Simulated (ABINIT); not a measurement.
Planning a run of ABINIT 10.8.3.22 (patched build) on AlN (F-43m). The input:

```
acell 3*1.0 Angstrom
rprim 
  -0.000000000000 2.183993559600 2.183993559600
  2.183993559600 -0.000000000000 2.183993559600
  2.183993559600 2.183993559600 -0.000000000000
ntypat 2
znucl 13 7
natom 2
typat 1 2
xred 
  0.000000000000 0.000000000000 0.000000000000
  0.750000000000 0.750000000000 0.750000000000
pp_dirpath "pseudos"
pseudos "Al.upf, N.upf"
ecut 36
ngkpt 4 4 4
nshiftk 1
shiftk 0 0 0
kptopt 1
chksymbreak 0
iscf -2
irdden 1
istwfk *1
nband 128
nbdbuf 10
tolwfr 1e-09
nstep 60
prtvol 0
indata_prefix "in"
outdata_prefix "out"
tmpdata_prefix "tmp"
```

```sh
abinit run.abi > log
```

Estimate wall time and host memory on 1 MPI rank of Arm Neoverse V1, shared host.

It took 38 s; on shared hardware allow 19 s to 75 s. Peak host memory was 0.08 GiB.

[Paths, hosts, dates, memory and timing lines, banners, echoed tables and standing remarks are left out of the program output.]

[Logs are printed without paths, hosts, clocks, repeated set-up lines and the standing remarks that a program may print on its own settings, such as how far it seeks lower states.]

[Runs of the session that timed out or met a known fault of the program may be left out.]

[Hosts, paths, dates, database ids (printed as entryN), source tags and the programs' standing remarks are cut or masked in the printed files.]

[G0W0 gaps are taken among the corrected bands and points alone; a level outside them can change the order at an edge.]

[Where the unnamed code stands beside ABINIT at settings called matched, ABINIT's density can come from a denser mesh and the files from another edition; pairs whose starting gaps differed by over 0.03 eV were left out, so agreement reads better than it is.]
